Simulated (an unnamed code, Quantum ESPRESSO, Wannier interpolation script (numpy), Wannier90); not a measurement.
# Berry curvature and Hall response of Co3Sn2S2, part 3 of 3

Aim: the intrinsic anomalous Hall and Nernst conductivities of Co3Sn2S2, and how far they are converged.

Quantum ESPRESSO and Wannier90; PBE, plane waves, spinors with spin–orbit coupling; Wannier interpolation.

So far. Step 2 (SCF on spinors): The largest moment ends at 0.34 μB, far under the largest typed one.

## 9. Sums over the zone

Level of this step: Wannier interpolation of PBE plane-wave DFT on spinors with spin-orbit coupling, PseudoDojo norm-conserving fully relativistic potentials; rigid bands, intrinsic parts; majority spin along the axis (Wannier interpolation script (numpy)).

Now the model is summed over the zone. Several meshes show the convergence; the finer ones use the symmetry of the state to skip equivalent points.

A script takes Wannier90's subspace and gauge as they are, with no iterations of its own, and reads the exact spin matrices. Pairs of states closer than 0.02 eV are damped in the spin and orbital sums (the key broadening serves the optics alone). Meshes are rounded to multiples of the Wannier mesh, and the results are averaged over the point group, which imposes its zeros and equalities. Vectors are given as (σ_yz, σ_zx, σ_xy). The axis is that of the majority spin, which the programs print as a positive magnetization (up less down electrons); the magnetic moment of electrons points against their spin, so papers that count along it give the other sign.

Input file berry.in:

```
seed = w
model = wannier90
reduce_mesh = true
fermi_energy = 14.41221
temperature = 300
threads = 16
electrons = 47
moments = -0.000 0.008 0.345  -0.007 -0.004 0.345  0.007 -0.004 0.345  -0.000 -0.000 -0.005  -0.000 0.000 -0.012  0.000 -0.000 0.008  -0.000 -0.000 0.008
meshes = 21 21 21  48 48 48  72 72 72
outer_window = -0.99 45.21
frozen_window = -0.99 16.41
broadening = 0.1
plane = -0.5 -0.0 -0.5  1 0 0  0 0 1
plane_points = 61
node_window = 0.2
node_mesh = 10
```

Started as:

```bash
$ python berry.py berry.in
```

What it wrote:

```text
Wannier interpolation of Berry-phase quantities

 bands 174, functions 86, k-points 27 (3 3 3), neighbours 8
 states in the outer window: 162 to 170; frozen: 54 to 56
 subspace: Omega_I = 67.5056 A^2 [...]; least singular value of the projections 2.79e-01; [...]; share on the trial orbitals 0.9621
 total spread 117.6556 A^2
   n      centre (A)                     spread (A^2)
   1    0.0000   -1.5465    2.1879     2.0947
   2    0.0000   -1.5465    2.1879     2.1062
   3    0.0000   -1.5465    2.1879     2.1470
   4    0.0000   -1.5465    2.1879     2.1559
   5    0.0000   -1.5465    2.1879     2.1327
   6    0.0000   -1.5465    2.1879     2.1405
[...]
sums are averaged over 12 operations of the point group (6 with time reversal)
 Fermi level of the model for 47 electrons at 300 K: 14.3996 eV (-13 meV from the typed one)
 model ready after 30 s

 anomalous Hall conductivity at the Fermi level (S/cm)
   mesh            T = 0: yz          zx          xy    |  T: yz          zx          xy       seconds   points summed
   21   21   21          0.0         0.0     -1099.9  |         0.0         0.0      -972.8      32.2      9261
   48   48   48          0.0         0.0     -1022.6  |         0.0         0.0      -969.4      39.3     11259
   72   72   72          0.0         0.0     -1049.8  |         0.0         0.0      -968.6     115.0     35451
 mesh 21 21 21: spin Hall z:xy x:yz y:zx     470.6      -2.2      -9.5; orbital    1686.6     537.5     838.6; Nernst   0.000   0.000  -1.873
 mesh 48 48 48: spin Hall z:xy x:yz y:zx     474.5      -2.5      -9.4; orbital    1685.1     536.1     835.5; Nernst   0.000   0.000  -2.006
 mesh 72 72 72: spin Hall z:xy x:yz y:zx     472.4      -2.5      -9.4; orbital    1685.1     536.1     835.9; Nernst   0.000   0.000  -1.933
 largest part removed by the averaging on the shifted mesh 21 21 21 (noise of model and mesh): ahc 24, shc 10, ohc 16

 at the Fermi level, T = 300 K: states below 47.000, density of states 2.145 /eV a cell
 anomalous Nernst conductivity yz zx xy (A/(m K)):     0.000     0.000    -1.933
 plasma energies xx yy zz (eV):    1.296    1.296    1.590
 spin moment of the model (muB):    0.000    0.000    0.997
 orbital moment about the atoms (muB):   0.0000   0.0000  -0.0048
 spin Hall conductivity ((hbar/e) S/cm); rows current, columns field
   x       -11.1        0.0        0.0
             0.0       11.1       -2.5
             0.0        9.4        0.0
   y         0.0       11.1        2.5
            11.1        0.0        0.0
            -9.4        0.0        0.0
   z         0.0      472.4        0.0
          -472.4        0.0        0.0
             0.0        0.0        0.0
 orbital (atom-centred) Hall conductivity ((hbar/e) S/cm); rows current, columns field
   x       101.9        0.0        0.0
             0.0     -101.9      536.1
             0.0     -835.9        0.0
   y         0.0     -101.9     -536.1
          -101.9        0.0        0.0
           835.9        0.0        0.0
   z         0.0     1685.1        0.0
         -1685.1        0.0        0.0
             0.0        0.0        0.0
[...]
curvature map on 61 x 61 points: largest |Omega| x y z (A^2)      648.8      454.6      390.7

 touching points of neighbouring bands within 0.2 eV: 6 found (63 s; the search isn't exhaustive)
    k (fractional)              lower band  E-EF (eV)  Chern number
   0.0718   0.0718  -0.3459       47       0.071       +1
  -0.3417   0.0736   0.0736       47       0.067       +1
   0.0736  -0.3417   0.0736       47       0.067       +1
  -0.0736   0.3417  -0.0736       47       0.067       -1
   0.3417  -0.0736  -0.0736       47       0.067       -1
  -0.0718  -0.0718   0.3459       47       0.071       -1

 done after 338 s
```

Wall time 5.6 min (16 threads of Arm Neoverse N1, shared host); peak memory 0.97 GiB; 57 min of CPU time.

The model follows the run's bands within 1.5 eV of the Fermi energy to 16 meV r.m.s. and 194 meV at worst, inside the 50 and 400 meV that were set as limits.

On the meshes from coarse to fine the Hall conductivity along the spin axis at 300 K reads -973, -969 and -969 S/cm. The last step changes it by under 1 %, so at the Fermi energy the sum has settled for this model.

On the meshes from coarse to fine the spin Hall component z:xy at 300 K reads 471, 474 and 472 (hbar/e) S/cm. The last step changes it by under 1 %, so at the Fermi energy the sum has settled for this model.

T = 300 K, mesh [72, 72, 72]. The anomalous Hall conductivity, xy by shift of the Fermi energy, zero at the neutral filling:

```csv
shift of the Fermi energy (eV),"anomalous Hall conductivity, xy (S/cm)"
-1.50,283
-1.40,58.5
-1.35,-100
-1.25,-395
-1.20,-794
-1.10,-241
-1.00,-54.9
-0.95,78.3
-0.85,93
-0.75,-476
-0.70,-364
-0.60,-733
-0.55,-614
-0.45,254
-0.35,26.2
-0.30,-126
-0.20,-325
-0.10,-826
-0.05,-1020
0.00,-969
0.05,-776
0.10,-615
0.20,-277
0.30,-19.3
0.35,28.1
0.45,196
0.55,355
0.60,488
0.70,254
0.75,129
0.85,117
0.95,104
1.00,83
1.10,27.8
1.20,26.9
1.25,48.4
1.35,78.2
1.40,83.9
1.50,55
```

T = 300 K, mesh [72, 72, 72]. Table of anomalous Nernst conductivity, xy by shift of the Fermi energy, zero at the neutral filling:

shift of the Fermi energy (eV), anomalous Nernst conductivity, xy (A/(m K)) and a bar from the least value:
```
    -1.50      -1.84 ############
    -1.35       0.43 ###################
    -1.20       2.86 #########################
    -1.05      -1.23 ##############
    -0.95      -1.68 #############
    -0.80       4.76 ##############################
    -0.65       2.89 #########################
    -0.50      -6.55 
    -0.35       2.35 ########################
    -0.20       2.14 #######################
    -0.05       1.06 ####################
     0.00      -1.93 ############
     0.05      -2.58 ###########
     0.20      -2.49 ###########
     0.35      -0.84 ###############
     0.50      -1.14 ##############
     0.65       1.87 ######################
     0.80       0.11 ##################
     0.95       0.21 ##################
     1.05       0.41 ##################
     1.20      -0.20 #################
     1.35      -0.16 #################
     1.50      -0.39 ################
```

Bands and moments of 0 K. Table of anomalous Nernst conductivity, xy by T:

```csv
T (K),"anomalous Nernst conductivity, xy (A/(m K))"
50,-1.22
100,-1.68
150,-1.90
200,-2.00
300,-1.93
400,-1.68
500,-1.42
```

T = 300 K, mesh [72, 72, 72]. Spin Hall conductivity, z:xy against shift of the Fermi energy, zero at the neutral filling:

shift of the Fermi energy (eV), spin Hall conductivity, z:xy ((hbar/e) S/cm) and a bar from the least value:
```
    -1.50       -458 #
    -1.35       -507 
    -1.20       -270 ######
    -1.05       -239 #######
    -0.95        102 ################
    -0.80       -408 ###
    -0.65        -98 ##########
    -0.50         34 ##############
    -0.35        142 #################
    -0.20        167 #################
    -0.05        494 #########################
     0.00        472 #########################
     0.05        384 #######################
     0.20        209 ##################
     0.35        671 ##############################
     0.50        423 ########################
     0.65        388 #######################
     0.80        149 #################
     0.95         31 ##############
     1.05          7 #############
     1.20         21 #############
     1.35         20 #############
     1.50          1 #############
```

Sign(Ω) log10(1 + |Ω|/Å²), Ω along z of the filled states over k along [1.0, 0.0, 0.0] and k along [0.0, 0.0, 1.0].

Values, 12 rows by 16 columns, each cell a mean:
```
 0.08  0.09  0.12  0.18  0.26  0.39  0.54  0.17  0.45  0.54  0.34  0.20  0.13  0.09  0.08  0.08
 0.10  0.13  0.17  0.22  0.30  0.41  0.57  0.62  0.73  0.61  0.34  0.17  0.10  0.07  0.07  0.09
 0.16  0.19  0.22  0.27  0.37  0.58  1.14  1.05  0.85  0.85  0.41  0.21  0.13  0.10  0.10  0.13
 0.27  0.31  0.34  0.41  0.65  1.35  1.18 -0.40 -0.80  0.81  0.49  0.33  0.25  0.20  0.20  0.23
 0.46  0.45  0.54  0.92  1.53  0.80  0.05 -0.93 -0.50  0.64  0.61  0.63  0.61  0.52  0.43  0.44
 0.26  0.32  0.81  1.17  0.02 -0.67 -0.82 -0.14  0.00  0.01 -0.27 -0.31  0.83  0.92  0.60  0.45
 0.45  0.60  0.92  0.83 -0.31 -0.27  0.01  0.00 -0.14 -0.82 -0.67  0.02  1.17  0.81  0.32  0.26
 0.44  0.43  0.52  0.61  0.63  0.61  0.64 -0.50 -0.93  0.05  0.80  1.53  0.92  0.54  0.45  0.46
 0.23  0.20  0.20  0.25  0.33  0.49  0.81 -0.80 -0.40  1.18  1.35  0.65  0.41  0.34  0.31  0.27
 0.13  0.10  0.10  0.13  0.21  0.41  0.85  0.85  1.05  1.14  0.58  0.37  0.27  0.22  0.19  0.16
 0.09  0.07  0.07  0.10  0.17  0.34  0.61  0.73  0.62  0.57  0.41  0.30  0.22  0.17  0.13  0.10
 0.08  0.08  0.09  0.13  0.20  0.34  0.54  0.45  0.17  0.54  0.39  0.26  0.18  0.12  0.09  0.08
```
Columns: k along [1.0, 0.0, 0.0] from -0.5 to 0.5; rows upwards: k along [0.0, 0.0, 1.0] from -0.5 to 0.5.

Touching points found near the Fermi energy:

```csv
k1,k2,k3,lower band of the model,E - EF (eV),Chern number (0: line or unresolved)
0.0718,0.0718,-0.3459,47,0.071,1
-0.3417,0.0736,0.0736,47,0.067,1
0.0736,-0.3417,0.0736,47,0.067,1
-0.0736,0.3417,-0.0736,47,0.067,-1
0.3417,-0.0736,-0.0736,47,0.067,-1
-0.0718,-0.0718,0.3459,47,0.071,-1
```

## 10. Spin Hall conductivity by postw90

postw90 gives one component by its own formula, as a check of size and sign.

Input file w.win:

```
(the same file with)
berry = true
berry_task = shc
shc_method = qiao
berry_kmesh = 21 21 21
shc_alpha = 1
shc_beta = 2
shc_gamma = 3
kubo_adpt_smr = false
kubo_smr_fixed_en_width = 0.02
fermi_energy_min = 13.4122
fermi_energy_max = 15.4122
fermi_energy_step = 0.1
```

Started as:

```bash
$ OMP_NUM_THREADS=1 mpirun -n 16 postw90.x w > shc.out
```

What it wrote:

```text
[excerpt: banners, tables of k-points and intermediate centres left out]
                                    SYSTEM
                                    ------
                              Lattice Vectors (Ang)
                    a_1     2.678695   1.546545   4.375800
                    a_2    -2.678695   1.546545   4.375800
                    a_3     0.000000  -3.093091   4.375800
                   Unit Cell Volume:     108.76637  (Ang^3)
                        Reciprocal-Space Vectors (Ang^-1)
                    b_1     1.172807   0.677121   0.478631
                    b_2    -1.172807   0.677121   0.478631
                    b_3     0.000000  -1.354241   0.478631
 *----------------------------------------------------------------------------*
 |   Site       Fractional Coordinate          Cartesian Coordinate (Ang)     |
 +----------------------------------------------------------------------------+
 | co   1  -0.00000  -0.00000   0.50000   |    0.00000  -1.54655   2.18790    |
 | co   2   0.50000  -0.00000  -0.00000   |    1.33935   0.77327   2.18790    |
 | co   3  -0.00000   0.50000  -0.00000   |   -1.33935   0.77327   2.18790    |
 | sn   1   0.50000   0.50000   0.50000   |    0.00000   0.00000   6.56370    |
 | sn   2   0.00000   0.00000   0.00000   |    0.00000   0.00000   0.00000    |
 | s    1   0.28300   0.28300   0.28300   |    0.00000  -0.00000   3.71505    |
 | s    2   0.71700   0.71700   0.71700   |    0.00000  -0.00000   9.41235    |
 *----------------------------------------------------------------------------*
 *-------------------------------- POSTW90 -----------------------------------*
 |  Number of Wannier Functions               :                86             |
 |  Number of electrons per state             :                 1             |
[... cut ...]
 | Completeness relation is fully satisfied [Eq. (B1), PRB 56, 12847 (1997)]  |
 +----------------------------------------------------------------------------+
 |                  b_k Vectors (Ang^-1) and Weights (Ang^2)                  |
 |                  ----------------------------------------                  |
 |            No.         b_k(x)      b_k(y)      b_k(z)        w_b           |
 |            ---        --------------------------------     --------        |
 +----------------------------------------------------------------------------+
 |                           b_k Directions (Ang^-1)                          |
 |                           -----------------------                          |
 |            No.           x           y           z                         |
 |            ---        --------------------------------                     |
 +----------------------------------------------------------------------------+
 Reading restart information from file w.chk :
 written on   at 22:04:13 ... done
 Reading overlaps from w.mmn in get_AA_R
 Computed and read Wannier centres different. This can happen for guiding_centres=T
 Reading spin matrices from w.spn in get_SS_R : Created
 Reading spin matrices from w.spn in get_SHC_R : Created
 Reading overlaps from w.mmn in get_SHC_R
 Properties calculated in module  b e r r y
   * Spin Hall Conductivity
     Qiao's SHC (Phys.Rev.B 98.214402)
     Fermi energy scan
 Calculation started
 Interpolation grid: 21 21 21
 Using fixed smearing
       fixed smearing width    0.020 eV
 Output data files related to Spin Hall conductivity:
   * w-shc-fermiscan.dat
 All done: postw90 exiting
[key lines of the parts left out:]
|  Fermi energy     :      21 steps from   13.412 to   15.412 eV             |
```

T = 0 K, mesh [21, 21, 21]. Table of spin Hall conductivity, z:xy by shift of the Fermi energy, zero at the Fermi energy typed for the model:

| shift of the Fermi energy (eV) | spin Hall conductivity, z:xy ((hbar/e) S/cm) |
| --- | --- |
| -1.000 | 456 |
| -0.900 | -332 |
| -0.800 | -463 |
| -0.700 | 42.3 |
| -0.600 | -435 |
| -0.500 | 232 |
| -0.400 | 163 |
| -0.300 | 98 |
| -0.200 | 149 |
| -0.100 | 543 |
| 0.000 | 475 |
| 0.100 | 291 |
| 0.200 | 167 |
| 0.300 | 575 |
| 0.400 | 566 |
| 0.500 | 372 |
| 0.600 | 342 |
| 0.700 | 140 |
| 0.800 | 108 |
| 0.900 | 91.2 |
| 1.000 | -93.5 |

The scan is centred on the Fermi energy typed for the model. At zero temperature and on this coarse mesh it is a rough check: at zero shift it gives 475, and the dense sum at 300 K gave 472 for this component.

## 11. By hand

The volume an atom is 15.54 Å³, and its cube root, d = 2.50 Å, serves as a length scale. One conductance quantum over that length gives (e²/h)/d = 3.874×10⁻⁵ S / 2.50×10⁻⁸ cm = 1550 S/cm. The computed -969 S/cm is -0.63 of that. For a sample with a resistivity of 50 μΩ cm (σ = 2×10⁴ S/cm, a value assumed for the example) the Hall angle would be -969/20000 = -4.8 %.

## 12. What came out

```
state                                                     : ferromagnetic
anomalous Hall conductivity at 300 K (yz, zx, xy)         : 0, 0, -969 S/cm
anomalous Nernst conductivity at 300 K (yz, zx, xy)       : 0, 0, -1.93 A/(m K)
spin Hall conductivity z:xy (spin:current,field) at 300 K : 472 (hbar/e) S/cm
Wannier functions                                         : 86, miss along the path 16 meV r.m.s. near the Fermi energy
```

**Reading.** At 300 K the intrinsic Hall conductivity along the spin axis is -969 S/cm. The spin Hall conductivity z:xy is 472 (hbar/e) S/cm, a sizeable value. Within ±1.0 eV this spin Hall component is largest in size, about 671, with the Fermi energy shifted by 0.35 eV, and it changes sign in that range; away from zero shift the mesh wasn't checked. A shift of the Fermi energy by ±0.1 eV moves the largest component between -1020 and -615 S/cm. The Nernst value follows the slope of the Hall curve: the Mott formula on that slope gives -1.8 A/(m K) against -1.9 from the full integral. The curvature is concentrated in small spots (up to 391 Å² on the map), which is why the sums need dense meshes. The search found 6 touching points with a Chern number within 0.2 eV of the Fermi energy; their charges sum to +0. In the results only the spin Hall component with the spin along the moments is given; where spin–orbit splittings are small, it also hangs on the damping of close pairs (0.02 eV here). Only the intrinsic part is computed; wherever there are carriers, scattering adds side-jump and skew parts of either sign. The moments ended far under the typed ones, so the state and its Hall response may hang strongly on the settings.

Computed beside measured (sizes):

```
run  computed (S/cm)  measured  ratio
PBE              969      1130   0.86
```

Verdict: The last run gives 0.86 of the measured value, fair agreement. The direction of the moments in the measurement isn't matched here. Measured values hold side-jump and skew-scattering parts, disorder and temperature, and differ between samples; the intrinsic part is sensitive to where the functional puts states near the Fermi energy.

[Logs and program files are shortened in this print: banners, set-up blocks, solver, clock and traceback lines can be left out without a mark of their own.]

[Logs are printed without paths, hosts, clocks, repeated set-up lines and the standing remarks that a program may print on its own settings, such as how far it seeks lower states.]

[Hosts, paths, dates, database ids (printed as entryN), source tags and the programs' standing remarks are cut or masked in the printed files.]

[Where a cell is said to come from a database of computed structures, the database is the Materials Project.]

[Lattice constants of own cells that a recipe calls measured were typed without a cited source.]

[This study's Quantum ESPRESSO runs used version 7.5.]
